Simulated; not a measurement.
**HfS2 (P-3m1): refractive index against wavelength**

The refractive index of HfS2 (P-3m1) along x below the direct gap (1.92 eV on the mesh) is read from one computed spectrum, n = √(Re ε). x, y and z are the Cartesian axes of the input cell.

Cell: a, b, c = 3.640, 3.640, 6.056 Å (primitive vectors), 3 atoms.

Method: PBE, independent particles, k-mesh 12×12×6 with interpolation inside its cells, Gaussian parameter 0.15 eV.

Launch of the response step: `dft run input.yaml --threads 4 --pin off --max-ram 8192MiB --backend cpu --events-out ev --progress --plain --runs-dir out`. The run took 37 s, on 4 threads of Arm Neoverse V2 (shared host).

| wavelength (nm) | photon energy E (eV) | n |
| --- | --- | --- |
| 3000 | 0.413 | 3.2493 |
| 2000 | 0.620 | 3.2793 |
| 1550 | 0.800 | 3.3174 |
| 1310 | 0.946 | 3.3585 |
| 1064 | 1.165 | ? |

In the single-oscillator model n² − 1 = E₀E_d/(E₀² − E²), so 1/(n² − 1) = E₀/E_d − E²/(E₀E_d) is linear in E².

Working, on the rows shown:

| x = E² (eV²) | y = 1/(n² − 1) |
| --- | --- |
| 0.170801 | 0.104625 |
| 0.384302 | 0.102524 |
| 0.639837 | 0.0999486 |
| 0.895757 | 0.0972808 |

Means: x̄ = 0.52267, ȳ = 0.10109. Σ(x − x̄)(y − ȳ) = -0.002997, Σ(x − x̄)² = 0.2959. Slope = -0.002997 / 0.2959 = -0.01013; intercept = ȳ − slope · x̄ = 0.10639. Turned back into n, the line misses the rows shown by at most 0.00062.

Task: What does the fit predict for the withheld row, and how well does it do?

Result: At x = 1.3578 the line gives y = 0.092635, that is 3.4344. The run gave 3.4415, so the extrapolation is off by 0.0071, 4 % of the range in the table.

Refitted with all rows, the slope is -0.01046 and the intercept 0.10653. These give E₀ = √(intercept/−slope) = 3.19 eV and E_d = E₀/intercept = 30.0 eV; E₀ is 1.7 times the direct gap. The electronic limit at long wavelengths, without lattice vibrations, is n = √(1 + 1/intercept) = 3.223. Excitons are left out and so are local fields; PBE gaps are as a rule too small. Spin-orbit coupling is left out.
